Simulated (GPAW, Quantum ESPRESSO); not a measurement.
The O K edge of atom 5 in Ca3GeO (Pm-3m), with 6 Ca at 2.36 Å (octahedral, site symmetry m-3m), was computed in 2 ways: excited-electron core hole (neutral cell) and no core hole. Program and functional: Quantum ESPRESSO XSpectra, LDA, Lorentzian half width 0.3 eV up to 4 eV, rising linearly to 2.5 eV at 25 eV; cells of 5 and 10 atoms (the run without a hole in the smaller).

Each run is counted from its own lowest empty level or Fermi level and scaled to a mean of 1 over its first 20 eV.

| E (eV) | run 1 | run 2 |
| --- | --- | --- |
| -2.0 | 0.04 | 0.07 |
| -1.0 | 0.06 | 0.14 |
| 0.0 | 0.14 | 0.78 |
| 1.0 | 0.63 | 1.72 |
| 2.0 | 1.40 | 1.34 |
| 3.0 | 1.11 | 1.19 |
| 4.0 | 0.90 | 2.67 |
| 5.0 | 2.06 | 1.86 |
| 6.0 | 2.34 | 0.87 |
| 7.0 | 1.43 | 1.09 |
| 8.0 | 1.48 | 0.62 |
| 9.0 | 0.93 | 0.50 |
| 10.0 | 0.66 | 0.56 |
| 11.0 | 0.62 | 0.64 |
| 12.0 | 0.65 | 0.72 |
| 13.0 | 0.72 | 0.81 |
| 14.0 | 0.79 | 0.86 |
| 15.0 | 0.83 | 0.83 |
| 16.0 | 0.79 | 0.78 |
| 17.0 | 0.74 | 0.75 |
| 18.0 | 0.72 | 0.76 |
| 19.0 | 0.73 | 0.78 |
| 20.0 | 0.74 | 0.84 |
| 21.0 | 0.77 | 0.86 |
| 22.0 | 0.80 | 0.85 |
| 23.0 | 0.80 | 0.83 |
| 24.0 | 0.80 | 0.80 |
| 25.0 | 0.79 | 0.76 |
| 26.0 | 0.77 | 0.73 |
| 27.0 | 0.75 | 0.71 |
| 28.0 | 0.73 | 0.69 |
| 29.0 | 0.71 | 0.67 |
| 30.0 | 0.70 | 0.66 |
| 31.0 | 0.68 | 0.63 |
| 32.0 | 0.67 | 0.60 |

Q: Which run is which?

Run 1: no core hole (area from −2 to 6 eV 7.6, main maxima 1.9 eV (1.40), 3.2 eV (1.28), 5.6 eV (2.53) and 7.9 eV (1.48)). Run 2: excited-electron core hole (neutral cell) (area from −2 to 6 eV 9.9, main maxima 0.7 eV (1.79), 3.9 eV (2.73), 6.8 eV (1.11) and 21.0 eV (0.86)). With each curve scaled to its own mean, the area from −2 to 6 eV with the hole is 9.9 against 7.6, and the centre of weight from −1 to 20 eV moves by -0.6 eV: the hole pulls the absorber's empty states down.

Wall times in the study that this comes from, which may hold more runs than are used here (LDA, Ca3GeO, cutoff 50 Ry), on shared hosts:

| program | run | atoms | k-mesh | core hole | hardware | wall time |
| --- | --- | --- | --- | --- | --- | --- |
| Quantum ESPRESSO's pw.x | SCF | 5 | 6×6×6 | – | 4 MPI ranks of Arm Neoverse V2 | 18 s |
| Quantum ESPRESSO's xspectra.x | a stored spectrum broadened anew | 5 | 6×6×6 | – | 1 thread of Arm Neoverse V2 | 2.4 s |
| Quantum ESPRESSO's pw.x | SCF | 10 | 5×5×5 | XCH | 4 MPI ranks of Arm Neoverse V2 | 50 s |
| Quantum ESPRESSO's xspectra.x | a stored spectrum broadened anew | 10 | 6×6×6 | XCH | 1 thread of Arm Neoverse V2 | 2.7 s |

Each time is that of one step. Some steps read the files of earlier runs, which need not all be listed here.

[Hosts, paths, dates, database ids (printed as entryN), source tags and the programs' standing remarks are cut or masked in the printed files.]

[Lists of maxima count a maximum above −3 eV only where it reaches 4 % of the highest in the window and stands out from its surroundings by 2 % of it (1.5 % where it reaches 55 %); shoulders and weaker maxima are passed over, and of the rest the first, up to two pre-edge ones and the few strongest are named.]

[This study's Quantum ESPRESSO runs used version 7.5.]
